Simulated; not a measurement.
# The g tensor of KMnF3, calculated

What g values does KMnF3 have, along which axes, and how far do they hang on the level of theory?

Calculated with an electronic-structure code; DFT, PBE+U, plane-wave PAW, PAW set soft_2, collinear spin, scalar-relativistic.

## Step 1: Set-up

The structure is cubic, space group Pm-3m (No. 221). Conventional cell: a = 4.189 Å, b = 4.189 Å, c = 4.189 Å, α = 90.00°, β = 90.00°, γ = 90.00°. Nearest to Mn lie 6 F at 2.09 Å. K has 12 F at 2.96 Å nearest. Nearest to F lie 2 Mn at 2.09 Å and 4 K at 2.96 Å. Farther neighbours and most contacts between anions are not listed.

The structure is an entry of the Crystallography Open Database, the ideal cubic form, which may be a high-temperature or averaged one.

The primitive cell that is run holds one Mn ion, whose images are parallel to it.

## Step 2: Spin density and spin-orbit coupling

One collinear run gives the spin density, also at the nuclei; a second pass then couples the two spin channels by spin-orbit coupling for several directions of the moment, which gives orbital moments and direction energies. U = 4 eV on Mn is meant to offset the tendency of semilocal functionals to spread the spin.

Input file input.yaml:

```yaml
crystal:
  lattice:
    - [4.1893, 0.0, 0.0]
    - [0.0, 4.1893, 0.0]
    - [0.0, 0.0, 4.1893]
  atoms:
    - { symbol: Mn, position: [0.0, 0.0, 0.0], spin: 5.0 }
    - { symbol: K, position: [0.5, 0.5, 0.5] }
    - { symbol: F, position: [0.0, 0.0, 0.5] }
    - { symbol: F, position: [0.0, 0.5, 0.0] }
    - { symbol: F, position: [0.5, 0.0, 0.0] }
magnetization:
  spin_polarized: true
kpoints:
  mp_grid: { grid: [4, 4, 4] }
scf:
  lower_state_search: "off"
  occupations: { method: fermi_dirac, width: 0.01 }
hamiltonian:
  xc: pbe
  hubbard: [{ species: Mn, l: d, u_eff: 4 }]
output:
  efg:
    contact_densities: true
    quadrupole_moments_barn: { Mn: 0.33, K: 0.0603 }
  forces: true
  eigenstates:
    nscf_kmesh: { grid: [4, 4, 4] }
    top_band: c34
    magnetocrystalline_anisotropy:
      directions:
# [... lines on directions and stored grids left out ...]
```

On the command line:

```console
dft run input.yaml --threads 2 --pin off --max-ram 5120MiB --backend cpu --events-out ev --progress --plain --runs-dir out
```

Numbers of over 12 decimals in the logs are rounded to 6 here.

What it wrote:

```text
[...]
Engine: dft, aarch64-unknown-linux-gnu
Pseudopotentials: kind: paw
Pseudopotential: Mn, paw, valence charge 15, recommended cutoff 420 eV (normal), Mn.paw
Pseudopotential: K, paw, valence charge 9, recommended cutoff 420 eV (normal), K.paw
Pseudopotential: F, paw, valence charge 7, recommended cutoff 420 eV (normal), F.paw
Functional definition: PBE
  parameter kappa = 0.804
  parameter beta = 0.066725
  exchange = pbe_x(kappa = kappa, mu = beta*pi^2/3)
  correlation = pbe_c(beta = beta)
Crystal: 5 atoms, lattice volume = 73.523 Å³
Basis set: ecut = 420 eV, 1419 PW (Γ), exchange–correlation on 60×60×60 points (8 copies of the dense FFT grid, shifted against one another)
Bands: 30, of which v1, the nominal top of the filled ones, is band 23 counted from 1 (22 counted from 0)
Symmetry: 48 space group operations
Space group: Pm-3m (ITA 221), of the structure as read, at distance tolerance 4.2e-5 Å
Magnetic group: BNS 221.92 (UNI 1594), of the structure as read, at distance tolerance 4.2e-5 Å
k-points: 10 of 64
Non-local potential: Mn, projectors of the file, l = 0: 3, l = 1: 2, l = 2: 3, l = 3: 1
Non-local potential: K, projectors of the file, l = 0: 3, l = 1: 2, l = 2: 2
Non-local potential: F, projectors of the file, l = 0: 2, l = 1: 2, l = 2: 1
PAW form: soft (Blöchl's): semilocal exchange-correlation on the pseudo side does not see the compensation charge
PAW one-centre angular grid: Mn, 590 points (default); XC on 64 Gauss nodes
PAW one-centre angular grid: K, 110 points (default); XC on 64 Gauss nodes
PAW one-centre angular grid: F, 110 points (default); XC on 64 Gauss nodes
Initial density: superposition of atomic densities (chi_scale 0.1, normalization cell, long waves kept (reshape's long-wave potential 0.00 eV rms))
Starting moments: Σ|m| = 5 μB on 1 of 5 sites
Initial wavefunctions: pseudopotential atomic-orbital guess
Functional: x = pbe(κ = 0.804, μ = 0.219515), c = pbe(β = 0.066725)
SCF iter   1: F=—  HF=-7878.117863 eV  |F-HF|=—  |Δ(HF+E_count)|=         —  Δρ=3.45e-1 (↑1.48e-1 ↓3.45e-1)  dr2=1.67e2  dr2_m=8.36e0  M=3.059 μB ∫|m|=3.059 μB  β_m=0.30  ethr=3.10e-3  ⟨swp⟩=6.4  Hψ=2577  notcnv=0
preconditioner: auto → Kerker (q_TF=auto, 2.514 Å⁻¹)  [metal: Δε(μ)=0.007 eV  Ē_g=13.165 eV  σ=0.010 eV  W_gap=0.16  n_scr=18 (ndim 8)  ℏωp=25.6 eV  f_vac=0.013  D(μ)=27.04/eV (n_scr^D=690)]
spin=Collinear: Kerker preconditioning applied to the charge; magnetization (m = ρ↑ − ρ↓) channel mixes plain (no charge-response kernel on spin).
SCF iter   2: F=—  HF=-7866.231880 eV  |F-HF|=—  |Δ(HF+E_count)|=    1.19e1  Δρ=4.21e-2 (↑4.04e-2 ↓4.21e-2)  dr2=2.69e0  dr2_m=5.52e-2  M=5.000 μB ∫|m|=5.003 μB  β_m=0.30  ethr=3.10e-3  ⟨swp⟩=4.0  Hψ=1623  notcnv=0  defer=41
preconditioner: auto → Resta (q_TF=auto, 2.514 Å⁻¹)  ε∞=3.7  [insulator: Δε(μ)=2.122 eV  Ē_g=15.460 eV  σ=0.010 eV  W_gap=1.00  n_scr=18 (ndim 8)  ℏωp=25.6 eV  f_vac=0.009  D(μ)=0.00/eV (n_scr^D=0)  ε∞_Penn≈3.7]
spin=Collinear: Resta preconditioning applied to the charge; magnetization (m = ρ↑ − ρ↓) channel mixes plain (no charge-response kernel on spin).
SCF iter   3: F=—  HF=-7865.642747 eV  |F-HF|=—  |Δ(HF+E_count)|=   5.89e-1  Δρ=2.50e-2 (↑2.18e-2 ↓2.50e-2)  dr2=1.02e0  dr2_m=4.59e-2  M=5.000 μB ∫|m|=5.003 μB  β_m=0.30  ethr=3.10e-3  ⟨swp⟩=2.6  Hψ=1235  notcnv=0  defer=37
Mixer restart at iter 3: flushing history
spin-set hold released at iteration 3 (the charge has settled, or the pull on large starting moments outlasts its swing): the magnetisation degrees of freedom join the quasi-Newton model from the next iteration; the mixer history was flushed
SCF iter   4: F=—  HF=-7865.547851 eV  |F-HF|=—  |Δ(HF+E_count)|=   9.49e-2  Δρ=1.56e-2 (↑1.37e-2 ↓1.56e-2)  dr2=4.77e-1  dr2_m=3.42e-2  M=5.000 μB ∫|m|=5.004 μB  β_m=0.53  ethr=2.27e-3  ⟨swp⟩=2.6  Hψ=949  notcnv=0  defer=39
SCF iter   5: F=—  HF=-7865.608349 eV  |F-HF|=—  |Δ(HF+E_count)|=   6.05e-2  Δρ=5.57e-3 (↑4.41e-3 ↓5.57e-3)  dr2=6.28e-2  dr2_m=1.90e-3  M=5.000 μB ∫|m|=5.004 μB  β_m=0.64  ethr=1.06e-3  ⟨swp⟩=3.0  Hψ=1277  notcnv=0  defer=37
SCF iter   6: F=—  HF=-7865.627952 eV  |F-HF|=—  |Δ(HF+E_count)|=   1.96e-2  Δρ=2.01e-3 (↑2.01e-3 ↓1.66e-3)  dr2=7.20e-3  dr2_m=1.11e-4  M=5.000 μB ∫|m|=5.004 μB  β_m=0.77  ethr=1.40e-4  ⟨swp⟩=3.0  Hψ=1174  notcnv=0  defer=37
SCF iter   7: F=—  HF=-7865.629030 eV  |F-HF|=—  |Δ(HF+E_count)|=   1.08e-3  Δρ=9.69e-4 (↑9.69e-4 ↓8.52e-4)  dr2=1.44e-3  dr2_m=4.48e-5  M=5.000 μB ∫|m|=5.004 μB  β_m=0.69  ethr=1.60e-5  ⟨swp⟩=3.1  Hψ=1012  notcnv=0  defer=37
SCF iter   8: F=—  HF=-7865.628958 eV  |F-HF|=—  |Δ(HF+E_count)|=   7.15e-5  Δρ=2.30e-4 (↑2.30e-4 ↓1.99e-4)  dr2=1.16e-4  dr2_m=9.38e-7  M=5.000 μB ∫|m|=5.004 μB  β_m=0.85  ethr=3.20e-6  ⟨swp⟩=2.2  Hψ=1027  notcnv=0  defer=37
SCF iter   9: F=—  HF=-7865.629091 eV  |F-HF|=—  |Δ(HF+E_count)|=   1.33e-4  Δρ=3.28e-5 (↑3.28e-5 ↓2.80e-5)  dr2=1.30e-6  dr2_m=2.91e-7  M=5.000 μB ∫|m|=5.004 μB  β_m=0.90  ethr=2.57e-7  ⟨swp⟩=2.2  Hψ=1086  notcnv=0  defer=37
SCF iter  10: F=—  HF=-7865.629109 eV  |F-HF|=—  |Δ(HF+E_count)|=   1.74e-5  Δρ=1.38e-5 (↑1.38e-5 ↓4.81e-6)  dr2=9.71e-8  dr2_m=2.53e-8  M=5.000 μB ∫|m|=5.004 μB  β_m=0.95  ethr=2.22e-10  ⟨swp⟩=11.2  Hψ=4298  notcnv=0
SCF iter  11: F=-7865.629109 eV  HF=-7865.629109 eV  |F-HF|=4.62e-9  |Δ(HF+E_count)|=   1.14e-7  Δρ=9.01e-7 (↑9.01e-7 ↓7.86e-7)  dr2=1.33e-9  dr2_m=4.94e-11  M=5.000 μB ∫|m|=5.004 μB  ethr=2.16e-10  ⟨swp⟩=5.4  Hψ=3286  notcnv=0
SCF 1 converged in 11 iterations: F = -7865.629109 eV  dr2 = 1.33e-9
  greatest PAW one-centre occupation: 1.005 electrons in one spin orbital (limit 2), on the Mn atom at site 0 (counted from 0), in its partial waves of l = 1
NSCF: frozen V_eff on 10 k-points
Magnetocrystalline anisotropy: 0 of 10 k-points coupled
Magnetocrystalline anisotropy: 10 of 10 k-points coupled
WARN: output.eigenstates.magnetocrystalline_anisotropy: its error can be most of it. The directions' energies differ by 1.10e-7 eV, and taking the induced magnetisation to first order in the spin–orbit coupling leaves an estimated error of 1.76e-7 eV. Compare self-consistent runs with magnetization.spin_orbit
SCF converged after 11 iterations
Magnetization: 5.0000 μB (25.0000 up, 20.0000 down)
Absolute magnetization: 5.0041 μB (∫|ρ↑−ρ↓|, with the PAW one-centre terms)
Spin contamination: 0.0039 ħ² per cell (⟨S²⟩ above its minimum at these occupations)
Per-site moments (μB) at R_I (Å): [(4.217432, 0.864043), (0.000718841, 1.221942), (0.055156, 0.864043), (0.055156, 0.864043), (0.055156, 0.864043)]
Free energy (F): -7865.629109 eV
Harris-Foulkes:  -7865.629109 eV  (|F-HF|=4.62e-9)
Internal energy: -7865.629109 eV  (E = F + TS)
E sigma→0 (E₀):  -7865.629109 eV
Fermi energy:    7.427448 eV
[...]
--- Forces (eV/Å), atoms counted from 1 ---
  atom   1  Mn    -0.00000000    -0.00000000    -0.00000000
  atom   2  K      0.00000000     0.00000000     0.00000000
  atom   3  F      0.00000000     0.00000000     0.00000000
  atom   4  F      0.00000000     0.00000000    -0.00000000
  atom   5  F     -0.00000000    -0.00000000    -0.00000000
  max |Σ_I F_I| component: 3.90e-29 eV/Å
--- PAW observables at the nuclei: V_zz in 10²¹ V/m², potentials from the cell's mean, atoms counted from 1 ---
  atom   1  Mn V_zz =    +0.000000   η = 0.0000   by run symmetry: forbidden   C_q = +0.0000 MHz
            electrostatic potential = -3026.174342 V   contact ρ = 87774.840103 e/Å³   contact ρ_s (e/Å³): all electrons -4.498360, valence +5.384381
  atom   2  K  V_zz =    -0.000000   η = 0.0000   by run symmetry: forbidden   C_q = -0.0000 MHz
            electrostatic potential = -2065.371189 V   contact ρ = 34766.335043 e/Å³   contact ρ_s (e/Å³): all electrons -0.013396, valence -0.012525
  atom   3  F  V_zz =    +6.051083   η = 0.0000   by run symmetry: allowed
            electrostatic potential = -737.204695 V   contact ρ = 3126.859867 e/Å³   contact ρ_s (e/Å³): all electrons +0.936334, valence +1.071780
  atom   4  F  V_zz =    +6.051083   η = 0.0000   by run symmetry: allowed
            electrostatic potential = -737.204695 V   contact ρ = 3126.859867 e/Å³   contact ρ_s (e/Å³): all electrons +0.936334, valence +1.071780
  atom   5  F  V_zz =    +6.051083   η = 0.0000   by run symmetry: allowed
            electrostatic potential = -737.204695 V   contact ρ = 3126.859867 e/Å³   contact ρ_s (e/Å³): all electrons +0.936334, valence +1.071780
--- Band table (eV; the first three rows and the last of 20) ---
[...]
Occupation matrices written to <dir>
```

The job ended after 67 s (2 threads of Arm Neoverse N1, shared host; peak memory 0.41 GiB; 2.2 min of CPU time).

The cell carries 5.00 μB, S = 5/2 on each ion. Mn (atom 1) has 6 F at 2.09 Å round it and 4.22 μB in its sphere.

From the anisotropy table, summed over the spheres:

```
direction  energy (meV)  orbital moment (μB)  on atom 1 (μB)
  [1 0 0]        0.0000               0.0000         -0.0001
  [0 1 0]        0.0000               0.0000         -0.0001
  [0 0 1]        0.0000               0.0000         -0.0001
  [1 1 0]       -0.0001               0.0000         -0.0001
  [1 0 1]       -0.0001               0.0000         -0.0001
  [0 1 1]       -0.0001               0.0000         -0.0001
  [1 1 1]       -0.0001               0.0000         -0.0001
```

With g(n) = 2.0023 + L(n)/S, L and S summed over the cell's ions (S = 5/2), fitted to a symmetric tensor and averaged over the point group, the principal values are:

g = 2.0023, isotropic.

The direction energies per ion, fitted to a tensor and divided by S(S − 1/2), give D = 0.

Contact couplings, A_iso = (4μ₀/3h) μB g_N μN ρ_s(0)/2S, with the ion's S:

```csv
atom,nucleus,atoms with this value,A_iso (MHz)
1,⁵⁵Mn,1,-147.2
3,¹⁹F,3,116.6
2,³⁹K,1,-0.1
```

The ion's own value rests on core polarisation and comes out too small in this program at this level.

## Step 3: The ladder

No level is known beforehand to be right for these quantities, so U, numerical settings and the datasets are varied.

Times are on 2 threads of Arm Neoverse N1, shared host.

```csv
run,mesh,time,moment (μB),g₁,g₂,g₃,D (MHz),A_iso ⁵⁵Mn (MHz),A_iso ¹⁹F (MHz)
PBE+U Mn 4 eV,4×4×4,67 s,5.00,2.0023,2.0023,2.0023,0,-147.2,116.6
PBE,4×4×4,64 s,5.00,2.0027,2.0027,2.0027,0,-139.2,138.4
PBE+U Mn 2 eV,4×4×4,65 s,5.00,2.0025,2.0025,2.0025,0,-143.9,126.9
PBE+U Mn 6 eV,4×4×4,65 s,5.00,2.0022,2.0022,2.0022,0,-149.5,107.3
"PBE+U Mn 4 eV, smearing 0.05 eV",4×4×4,63 s,5.00,2.0023,2.0023,2.0023,0,-147.2,116.6
"PBE+U Mn 4 eV, JTH datasets",4×4×4,46 s,5.00,2.0021,2.0021,2.0021,0,-143.1,115.8
```

## Step 4: A run with a fault

One setting is now spoilt on purpose, to see whether the program objects and how far the results move.

input.yaml, as its differences from that of step 2:

```diff
@@ -17,3 +17,3 @@
   lower_state_search: "off"
-  occupations: { method: fermi_dirac, width: 0.01 }
+  occupations: { method: fermi_dirac, width: 0.4 }
 hamiltonian:
```

What it wrote:

```text
[...]
band count auto-derived: 34 (N_el = 45.0; filled up to band 23; 30 by the electrons, moments and atoms)
[...]
Crystal: 5 atoms, lattice volume = 73.523 Å³
Basis set: ecut = 420 eV, 1419 PW (Γ), exchange–correlation on 60×60×60 points (8 copies of the dense FFT grid, shifted against one another)
Bands: 34, of which v1, the nominal top of the filled ones, is band 23 counted from 1 (22 counted from 0)
Symmetry: 48 space group operations
[...]
k-points: 10 of 64
[...]
Starting moments: Σ|m| = 5 μB on 1 of 5 sites
[...]
SCF iter   1: F=—  HF=-7880.020929 eV  |F-HF|=—  |Δ(HF+E_count)|=         —  Δρ=3.66e-1 (↑1.61e-1 ↓3.66e-1)  dr2=1.87e2  dr2_m=1.02e1  M=2.225 μB ∫|m|=2.225 μB  β_m=0.30  ethr=3.10e-3  ⟨swp⟩=7.3  Hψ=3008  notcnv=0
[...]
SCF iter  11: F=-7865.632447 eV  HF=-7865.632447 eV  |F-HF|=6.53e-9  |Δ(HF+E_count)|=   9.91e-8  Δρ=9.47e-7 (↑8.51e-7 ↓9.47e-7)  dr2=2.31e-9  dr2_m=1.55e-11  M=4.997 μB ∫|m|=5.000 μB  ethr=2.22e-10  ⟨swp⟩=5.4  Hψ=2630  notcnv=0
SCF 1 converged in 11 iterations: F = -7865.632447 eV  dr2 = 2.31e-9
[...]
NSCF: frozen V_eff on 10 k-points
Magnetocrystalline anisotropy: 0 of 10 k-points coupled
Magnetocrystalline anisotropy: 10 of 10 k-points coupled
[...]
SCF converged after 11 iterations
Magnetization: 4.9966 μB (24.9983 up, 20.0017 down)
Absolute magnetization: 5.0000 μB (∫|ρ↑−ρ↓|, with the PAW one-centre terms)
[...]
Per-site moments (μB) at R_I (Å): [(4.214655, 0.864043), (0.000838056, 1.221942), (0.054708, 0.864043), (0.054708, 0.864043), (0.054708, 0.864043)]
Free energy (F): -7865.632447 eV
[...]
Internal energy: -7865.612160 eV  (E = F + TS)
E sigma→0 (E₀):  -7865.622303 eV
Entropy (-TS):   -0.020288 eV (-4.058 meV/atom)
Fermi energy:    7.805863 eV
[...]
atom   1  Mn V_zz =    +0.000000   η = 0.0000   by run symmetry: forbidden   C_q = +0.0000 MHz
[...]
atom   4  F  V_zz =    +6.096103   η = 0.0000   by run symmetry: allowed
[...]
atom   5  F  V_zz =    +6.096103   η = 0.0000   by run symmetry: allowed
[...]
--- Band table (eV; the first three rows and the last of 20) ---
[...]
Occupation matrices written to <dir>
```

The job ended after 63 s (2 threads; peak memory 0.4 GiB).

The run ends with a warning (anisotropy in doubt), and it is unsound (the smearing spills electrons over the gap and shrinks the moment): g averages 2.0023 against 2.0023 and A_iso on Mn (atom 1) is -145.9 MHz against -147.2. The fix: use a width of about 0.01 eV.

## Step 5: Summary of results

```yaml
spin: S = 5/2 on Mn (as for Mn²⁺ high-spin d⁵), 6 F at 2.09 Å
g: 2.0023 (isotropic)
d: 0
a_iso_on_mn_atom_1: -147.2 MHz (⁵⁵Mn)
a_iso_on_f_atom_3: 116.6 MHz (¹⁹F)
a_iso_on_k_atom_2: -0.1 MHz (³⁹K), unsettled: -0.1 to -0.1 over the runs
```

As a paramagnet of local spins, KMnF3 has S = 5/2 on each ion and g = 2.0023 (isotropic), with D = 0 by symmetry (PBE+U Mn 4 eV); the run puts the contact coupling on Mn at -147 MHz. The shift from the free-electron value is small, as for a half-filled shell without orbital momentum. The mean g shift is +0.000 at U = 0 eV, +0.000 at U = 2 eV, -0.000 at U = 4 eV and -0.000 at U = 6 eV. The run with smearing 0.05 eV moves g by less than 0.0001. Over the levels the principal g values move by up to 0.0005. Other datasets (JTH, at their own cutoff of 1500 eV) move it by 0.0002. Orbital moments are counted in the atomic spheres alone. The contact coupling of a d ion comes from core polarisation, which the runs underestimate, at times by more than half, by the functional and perhaps by the program's treatment of the core; the orbital part of the hyperfine coupling isn't included. The parallel pattern is a device, not a claim about the crystal's order. In it the couplings also hold the fields sent by neighbouring ions, which cancel in part in other patterns, so they aren't those of a dilute ion.

[Logs are printed without paths, hosts, clocks, repeated set-up lines and the standing remarks that a program may print on its own settings, such as how far it seeks lower states.]

[Hosts, paths, dates, database ids (printed as entryN), source tags and the programs' standing remarks are cut or masked in the printed files.]

[A later check with an all-electron program, on Mn²⁺ in one crystal, gave about the same coupling, so for Mn the shortfall against experiment is probably not the program's treatment of the core; other ions were not checked so.]
